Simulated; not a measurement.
# BP (F-43m): Al_B, q = 0, part 2 of 2

Wanted: the geometry of Al_B at charge 0 in BP (F-43m), and the states that it brings. We take a cell of 54 host atoms with 1 B taken out and 1 Al put in.

Plane-wave PAW DFT, r2SCAN; relaxation and single points of a defect supercell.

So far: Set-up; Relaxation, r2SCAN.

**3. Single point on the relaxed structure**

Level of this step: plane-wave PAW DFT, r2SCAN; single point of a neutral defect supercell on the structure relaxed with r2SCAN; PAW set soft_1.

This run also reports how far each state near the gap is spread.

Contents of q0.point/input.yaml:

```yaml
crystal:
  checkpoint: "../q0.relax.run"
  host: checkpoint
basis:
  ecutwfc: 500
  xc_grid: 2
hamiltonian:
  xc: r2scan
  pseudopotentials: { kind: paw, paw: { folder: soft_1 } }
kpoints:
  mp_grid: { grid: [2, 2, 2], shift: [0.5, 0.5, 0.5] }
scf:
  occupations: { method: fixed }
  max_iter: 100
output:
  forces: true
  eigenvalues: true
  charged_corrections:
    epsilon: 9.31
    static_epsilon: 9.42
    defect_position: [0.666667, 0.333333, 0.666667]
  eigenstates: { localisation: true }
  populations: true
  band_densities: [{ bands: [v1, v1] }, { bands: [c1, c1] }]
  write_density: true
  write_potential: true
  volumetric_format: npy
  elf: true
checkpoint:
  read: "../q0.relax.run"
  write: "../q0.point.run"
  compress: false
  write_wavefunctions: false
  write_every: 100000
```

On the command line:

```bash
dft run input.yaml --threads 4 --pin off --max-ram 7536MiB --backend cpu --events-out ev --progress --plain --runs-dir out
```

Numbers of over 12 decimals in the logs are rounded to 6 here.

The log of the run:

```text
[...]
crystal.checkpoint: the structure is that of <dir>, a `relax` run, at its step 5: its result, under r2scan at a charge of 0 e; 54 atoms read, 0 with a starting moment; crystal.structure_sha256 for this input is
[...]
Crystal: 54 atoms, lattice volume = 630.129 Å³
Basis set: ecut = 500 eV, 16049 PW (Γ), exchange–correlation on 144×144×144 points (8 copies of the dense FFT grid, shifted against one another)
Bands: 162, of which v1, the nominal top of the filled ones, is band 108 counted from 1 (107 counted from 0)
Symmetry: 1 space group operations
[...]
k-points: 4 of 8 (time reversal used)
[...]
SCF iter   1: F=—  HF=-25132.126418 eV  |F-HF|=—  |Δ(HF+E_count)|=         —  Δρ=2.34e-6  dr2=2.27e-8  dr2_τ=2.89e-10  ethr=3.33e-11  ⟨swp⟩=3.0  Hψ=1529  notcnv=0
[...]
SCF iter   2: F=-25132.126418 eV  HF=-25132.126418 eV  |F-HF|=6.83e-9  |Δ(HF+E_count)|=   1.09e-8  Δρ=1.47e-6  dr2=9.05e-9  dr2_τ=1.15e-10  ethr=1.05e-11  ⟨swp⟩=8.0  Hψ=3132  notcnv=0
SCF 1 converged in 2 iterations: F = -25132.126418 eV  dr2 = 9.05e-9
[...]
SCF converged after 2 iterations
Free energy (F): -25132.126418 eV
[...]
Internal energy: -25132.126418 eV  (E = F + TS)
E sigma→0 (E₀):  -25132.126418 eV
Fermi energy:    9.252410 eV
[...]
--- Forces (eV/Å), atoms counted from 1 ---
  atom   1  B     -0.00101888     0.00114473    -0.00042606
  atom   2  P     -0.00327491    -0.00351026     0.00206008
  [... 2 atoms left out ...]
  atom   5  B      0.00410978    -0.00054223     0.00167111
  [... 3 atoms left out ...]
  atom   9  B      0.00269085     0.00548880    -0.00229627
  [... 1 atom left out ...]
  atom  11  B      0.00241447     0.00299385    -0.00084089
  [... 10 atoms left out ...]
  atom  22  P     -0.00910647    -0.01545676    -0.01084137
  [... 1 atom left out ...]
  atom  24  P     -0.00211218    -0.00500218    -0.00080542
  [... 3 atoms left out ...]
  atom  28  P     -0.00573268    -0.00071031     0.00041336
  [... 11 atoms left out ...]
  atom  40  P     -0.00413157    -0.00761839    -0.00076381
  [... 6 atoms left out ...]
  atom  47  Al     0.01293255     0.01446448     0.01448549
  [... 3 atoms left out ...]
  atom  51  B      0.00266169    -0.00349176     0.00013942
  [... 1 atom left out ...]
  atom  53  B      0.00319491     0.00103876     0.00126712
  [... 1 atom left out ...]
  max |Σ_I F_I| component: 3.11e-3 eV/Å
--- Band table (eV) ---
[...]
[... further k-points left out ...]
--- Löwdin populations: 54 sites ---
  site symbol       q [e]
     0      B      3.6358
     1      P      4.2731
  [... 2 atoms left out ...]
     4      B      3.6441
  [... 3 atoms left out ...]
     8      B      3.6440
  [... 1 atom left out ...]
    10      B      3.6439
  [... 10 atoms left out ...]
    21      P      4.5686
  [... 1 atom left out ...]
    23      P      4.5719
  [... 3 atoms left out ...]
    27      P      4.5720
  [... 11 atoms left out ...]
    39      P      4.5722
  [... 6 atoms left out ...]
    46     Al      2.6007
  [... 3 atoms left out ...]
    50      B      3.6440
  [... 1 atom left out ...]
    52      B      3.6440
  [... 1 atom left out ...]
  spilling = 0.008275 (of n_electrons = 216.000000)
--- Band densities, each state counted as filled ---
  window                                       electrons  max residual (eV)  cut levels
  bands: [v1, v1]                               2.000000             2.8e-9           0
  bands: [c1, c1]                               2.000000             1.8e-5           0
```

Elapsed: 22 s, on 4 threads of Arm Neoverse V2, shared host; peak memory 2.6 GiB; 85 s of CPU time.

From eigenstates.tsv, first k-point; energies on the run's zero. The participation number counts the atoms that a state is spread over, of 54; bands count from 0.

| spin | band | energy (eV) | occupation | participation | largest share on | share |
| --- | --- | --- | --- | --- | --- | --- |
| both | 102 | 7.915 | 2.00 | 42.8 | P46 | 0.05 |
| both | 103 | 8.367 | 2.00 | 34.8 | P28 | 0.09 |
| both | 104 | 8.368 | 2.00 | 34.8 | P24 | 0.08 |
| both | 105 | 8.517 | 2.00 | 30.9 | P22 | 0.10 |
| both | 106 | 9.251 | 2.00 | 38.9 | P28 | 0.06 |
| both | 107 | 9.252 | 2.00 | 38.9 | P24 | 0.07 |
| both | 108 | 11.129 | 0.00 | 53.4 | B21 | 0.02 |
| both | 109 | 11.160 | 0.00 | 53.3 | P54 | 0.02 |
| both | 110 | 11.160 | 0.00 | 53.3 | P12 | 0.02 |
| both | 111 | 11.455 | 0.00 | 50.4 | P36 | 0.03 |
| both | 112 | 11.455 | 0.00 | 50.4 | P52 | 0.03 |

Under r2SCAN at the first k-point of a 2×2×2 shifted mesh, the highest filled state is spread over 39 of 54 atoms, and the lowest empty one, 1.88 eV above it, is spread over 53 of 54 atoms.

Löwdin populations of the atoms near the centre, and their excess over far atoms of the same element, which can also hold differences between inequivalent host sites (the log counts sites from 0):

| atom | distance from the centre (Å) | electrons | excess |
| --- | --- | --- | --- |
| Al47 | 0.01 | 2.601 | - |
| P40 | 2.18 | 4.572 | 0.285 |
| P28 | 2.18 | 4.572 | 0.285 |
| P22 | 2.19 | 4.569 | 0.281 |
| P24 | 2.19 | 4.572 | 0.285 |
| B9 | 3.24 | 3.644 | 0.010 |
| B11 | 3.24 | 3.644 | 0.010 |
| B5 | 3.24 | 3.644 | 0.010 |

Smooth density of the highest filled band in the ac plane at fractional y = 0.333, through the centre, with atoms of B and Al within 0.45 Å of it.

Values in units of 1e-2 Å⁻³, 13 rows by 16 columns, each cell a mean:
```
0.6 0.8 0.5 0.2 0.1 1.0 1.9 1.0 0.4 0.1 0.4 1.1 0.9 0.5 0.1 0.1
0.1 0.2 0.3 0.3 0.3 0.2 0.3 0.3 1.5 2.6 1.0 0.2 0.3 0.4 0.4 0.2
0.2 0.0 0.1 0.4 0.8 0.3 0.0 0.1 1.3 3.7 2.7 0.5 0.0 0.1 0.8 0.9
0.3 0.2 0.1 0.3 1.0 0.5 0.1 0.1 0.3 0.9 0.8 0.4 0.3 0.1 0.4 1.3
0.8 1.5 1.0 0.2 0.3 0.5 0.9 0.5 0.1 0.1 0.1 0.4 2.0 1.7 0.3 0.3
0.2 0.7 1.1 0.5 0.2 0.2 0.5 0.6 0.3 0.1 0.1 0.4 1.8 2.7 1.0 0.1
0.5 0.1 0.1 0.6 1.0 0.4 0.1 0.1 0.3 0.8 0.4 0.1 0.3 0.5 0.7 1.0
0.7 0.1 0.0 0.3 1.1 0.7 0.1 0.0 0.2 0.9 1.0 0.2 0.0 0.1 0.7 2.1
1.1 1.2 0.7 0.1 0.3 0.5 0.5 0.4 0.2 0.3 0.6 0.5 0.3 0.1 0.3 1.1
1.2 2.5 1.9 0.6 0.1 0.2 0.7 0.8 0.5 0.1 0.3 0.8 0.7 0.4 0.1 0.1
0.1 0.4 0.5 1.1 1.6 0.4 0.1 0.2 0.6 1.3 0.7 0.1 0.2 0.2 0.5 0.4
0.2 0.0 0.1 1.2 3.2 1.3 0.1 0.0 0.2 1.6 1.9 0.4 0.0 0.1 0.5 0.9
0.3 0.2 0.1 0.3 1.7 1.2 0.5 0.6 0.2 0.3 1.1 0.4 0.1 0.1 0.2 0.7
```
Columns run along a (9.6 Å), rows up along c (9.6 Å). Atoms in or near the plane, at fractional coordinates: B at (0.00, 0.00), B at (0.00, 0.33), B at (0.00, 0.67), B at (0.33, 0.00), B at (0.33, 0.33), B at (0.33, 0.67), B at (0.67, 0.00), B at (0.67, 0.33), Al at (0.67, 0.67).

Smooth density of the lowest empty band in the ac plane at fractional y = 0.333, through the centre, with atoms of B and Al within 0.45 Å of it.

Values in units of 1e-3 Å⁻³, 13 rows by 16 columns, each cell a mean:
```
2.8 3.8 2.3 2.2 1.7 2.5 4.7 2.9 2.0 1.9 1.9 3.2 3.3 2.2 1.4 1.8
0.8 1.3 2.9 5.0 1.9 1.0 1.8 1.9 2.0 1.6 1.0 1.5 2.6 4.7 4.5 1.3
2.4 1.6 2.1 3.7 3.1 2.0 1.5 1.3 1.8 3.0 4.2 4.0 3.2 3.3 3.1 2.8
7.4 4.0 1.5 2.6 5.6 7.0 5.0 1.4 1.5 2.4 3.0 6.2 5.2 2.3 1.6 3.8
4.4 4.8 1.6 1.5 2.4 3.5 7.1 2.7 1.5 3.4 2.2 2.4 4.8 2.4 0.8 2.2
2.6 2.2 3.3 4.9 2.1 1.1 2.1 2.7 2.9 3.1 2.9 2.2 2.6 2.3 1.6 2.0
1.4 1.2 2.6 5.1 3.4 1.6 1.5 2.0 3.0 2.5 1.5 1.2 1.3 1.6 2.2 2.3
4.2 1.8 1.1 2.3 4.2 5.8 4.1 2.1 1.4 3.2 6.4 4.4 1.8 1.3 2.4 4.7
4.4 3.8 1.3 1.3 3.4 4.7 6.6 2.8 0.9 1.5 3.9 7.4 3.4 0.9 1.4 2.8
2.3 2.8 3.1 4.4 3.0 2.9 3.7 3.8 4.0 2.3 2.3 4.9 4.2 3.0 2.5 1.7
1.0 1.1 2.0 4.7 3.4 1.0 1.3 2.9 5.3 3.7 1.2 1.6 2.6 3.8 4.3 1.9
3.2 1.4 1.0 1.7 3.0 2.8 1.6 1.3 1.8 2.6 3.6 3.1 1.8 1.4 1.9 3.5
7.2 4.4 1.2 1.2 2.8 4.4 4.7 1.8 1.4 3.2 4.7 7.5 3.7 1.0 1.2 3.4
```
Columns run along a (9.6 Å), rows up along c (9.6 Å). Atoms in or near the plane, at fractional coordinates: B at (0.00, 0.00), B at (0.00, 0.33), B at (0.00, 0.67), B at (0.33, 0.00), B at (0.33, 0.33), B at (0.33, 0.67), B at (0.67, 0.00), B at (0.67, 0.33), Al at (0.67, 0.67).

Valence density in the ac plane at fractional y = 0.333, through the centre, with atoms of B and Al within 0.45 Å of it. It is the smooth field of the valence electrons, not physical close to the nuclei.

Ten even steps from '_' (0.06 e/Å³) to '@' (0.77 e/Å³), each cell a mean:
```
##@@@@##****##@@@@##@@@@%%****##@@@@##%%@@##****##@@@@
######%%%%##%%%%%%##**##########%%##****##%%%%####%%%%
==----++########**==----==**######++------==########**
--......--**####++--..__..--++####++::..__..--**####++
--..____..--##%%**--..____..--++**++::______..--**%%**
++::______::++%%%%++..______..::----::..______::++%%%%
##++::....::==%%@@##==..____......__......____..==##@@
++%%**==----**%%##**##++--::::::..______::::::::==####
##@@@@%%****##@@@@##@@%%**++++++==..____--++++++**%%@@
%%##%%@@@@##%%@@@@####%%%%######**==....::++######%%%%
++====++########**==--==**########++::....--**########
==::....--**####++--....::==**####++::..__..--++####**
==..____..--##%%**--..____::==##%%++::______..--++%%##
**::______::++%%%%++::______::**%%##==..______..==##@@
%%++::....::==##@@##==::....::==%%@@##==::..__..==##@@
**##**------++####++##++------++%%##**##++--::--++####
##@@@@%%****##%%@@##%%@@##****##@@@@##%%@@##****##%%@@
####%%@@@@####%%%%######%%%%##%%@@@@%%##%%%%%%####%%%%
==--==++########**==----++######%%##++----++########**
--....::--**%%%%++--......--**%%%%**--......--**####++
--..____..==##@@##--..____..--##@@##--..____..--##%%**
++::______::**@@@@++::______::++@@@@++::______::++%%%%
##==::....::++%%@@%%++::....::==%%@@%%++::....::==##@@
++##++--::--++%%**++%%**======**%%##++##**------++####
```
Columns run along a (9.6 Å), rows up along c (9.6 Å). Atoms in or near the plane, at fractional coordinates: B at (0.00, 0.00), B at (0.00, 0.33), B at (0.00, 0.67), B at (0.33, 0.00), B at (0.33, 0.33), B at (0.33, 0.67), B at (0.67, 0.00), B at (0.67, 0.33), Al at (0.67, 0.67).

From the caveats of place-levels on the r2SCAN run of this state at a 2×2×2 shifted mesh, each cut to its opening words:

- charge 0: its alignment with the host at atomic sites is doubtful: the mean over the far sites moves by +0.0953 eV from their farther parts to their nearer, more than [...]

**4. Results**

| Item | Value |
| --- | --- |
| charge | 0 |
| total moment | none, the run has no spin polarisation |
| energy gained in the first finished relaxation of this state as set up | 4.24 eV, from the randomly displaced start |
| largest displacement from the ideal sites | 0.22 Å |
| neighbours of Al47 | P 2.18, P 2.18, P 2.18, P 2.18, B 3.25, B 3.25, B 3.25, B 3.25, B 3.25, B 3.25, B 3.25, B 3.25, B 3.25, B 3.25 Å |
| move of Al47 off its site | 0.00 Å |
| highest filled state at the first k-point | spread over 39 of 54 atoms |
| lowest empty state at the first k-point | 1.88 eV above it, spread over 53 of 54 atoms |

**Reading.** At charge 0 the cell relaxes by 4.24 eV from its start (a figure that depends in part on that start) in its first finished relaxation; after the last one (r2SCAN) atoms stand up to 0.22 Å from the ideal sites; at the first k-point the highest filled state is spread over 39 of 54 atoms and the lowest empty one lies 1.88 eV above it. place-levels (r2SCAN) holds charge 0 at 0 μB, and puts (+1/0) at -0.04 eV (with band filling) and (0/−1) at 1.44 eV (with band filling) above the valence top, with a gap of 1.41 eV. The energy fell by 4.235 eV from the randomly displaced start; against the sites as typed, P22 ends farthest off, by 0.22 Å, once the mean shift is taken out. What this leaves open: r2SCAN makes the gap too small and tends to spread out bound carriers.

[Logs are printed without paths, hosts, clocks, repeated set-up lines and the standing remarks that a program may print on its own settings, such as how far it seeks lower states.]

[Hosts, paths, dates, database ids (printed as entryN), source tags and the programs' standing remarks are cut or masked in the printed files.]

[A defect's name tells the site on which it was built; relaxed atoms can leave that site.]

[For some hosts the program warned that the k-mesh of the response run may be too coarse for force constants and the static dielectric constant; such warnings are not shown here.]
